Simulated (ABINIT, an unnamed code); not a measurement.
Two runs on AlPO4 (I-4).

It takes space group I-4 (No. 82, tetragonal). The conventional cell has a = 5.021 Å, b = 5.021 Å, c = 7.378 Å, α = 90.00°, β = 90.00°, γ = 90.00°. Nearest to Al lie 4 O at 1.73 Å. P has 4 O at 1.52 Å nearest. Nearest to O lie 1 P at 1.52 Å and 1 Al at 1.73 Å. Farther neighbours and most contacts between anions are not listed.

```xyz
6
Lattice="-2.5104 2.5104 3.6891 2.5104 -2.5104 3.6891 2.5104 2.5104 -3.6891" Properties=species:S:1:pos:R:3 pbc="T T T"
Al    0.0000    0.0000    0.0000
P     0.0000    2.5104    1.8445
O     1.1574    2.9843    2.7121
O    -0.4739    3.6678    0.9770
O    -1.1574    2.0364    2.7121
O     0.4739    1.3529    0.9770
```

The cell and positions are those that the Materials Project relaxed with its own functionals (PBE, PBE+U or r2SCAN), kept fixed.

The first (ABINIT, G0W0 on LDA, norm-conserving files, 4×4×4 mesh, 129 bands, screening to 141.5 eV, Godby-Needs plasmon pole) moved the gap on the mesh from 5.67 eV to 8.82 eV.

Question: What gap does the second give (ABINIT, G0W0 on LDA, norm-conserving files, 4×4×4 mesh, 129 bands, screening to 141.5 eV, contour deformation)?

8.83 eV, that is +0.01 eV from the first. These two treatments agree here; that need not hold for other pole counts or grids.

In the G0W0 run levels were corrected at 1 k point alone, so a gap called «on the mesh» is the least over those, and an edge elsewhere would be missed.

Wall times in the study that this comes from, which may hold more runs than are used here (ABINIT, LDA, AlPO4, 6 atoms, cutoff 36 Ha), all on 8 MPI ranks of AMD EPYC 9R45 (Zen 5), shared host:

| run | k-mesh | bands | screening cutoff | frequencies | wall time |
| --- | --- | --- | --- | --- | --- |
| SCF | 6×6×6 | – | – | – | 23 s |
| states at fixed density | 4×4×4 | 321 | – | – | 2.6 min |
| screening | 4×4×4 | 129 | 5.2 Ha | plasmon pole | 94 s |
| G0W0 self-energy | 4×4×4 | 129 | 5.2 Ha | plasmon pole | 6.6 s |
| screening | 4×4×4 | 129 | 5.2 Ha | – | 2.3 min |
| G0W0 self-energy | 4×4×4 | 129 | 5.2 Ha | contour deformation | 5.9 s |

Each time is that of one step. Some steps read the files of earlier runs, which need not all be listed here.

[Paths, hosts, dates, memory and timing lines, banners, echoed tables and standing remarks are left out of the program output.]

[Logs are printed without paths, hosts, clocks, repeated set-up lines and the standing remarks that a program may print on its own settings, such as how far it seeks lower states.]

[Runs of the session that timed out or met a known fault of the program may be left out.]

[Hosts, paths, dates, database ids (printed as entryN), source tags and the programs' standing remarks are cut or masked in the printed files.]

[G0W0 gaps are taken among the corrected bands and points alone; a level outside them can change the order at an edge.]

[Where the unnamed code stands beside ABINIT at settings called matched, ABINIT's density can come from a denser mesh and the files from another edition; pairs whose starting gaps differed by over 0.03 eV were left out, so agreement reads better than it is.]
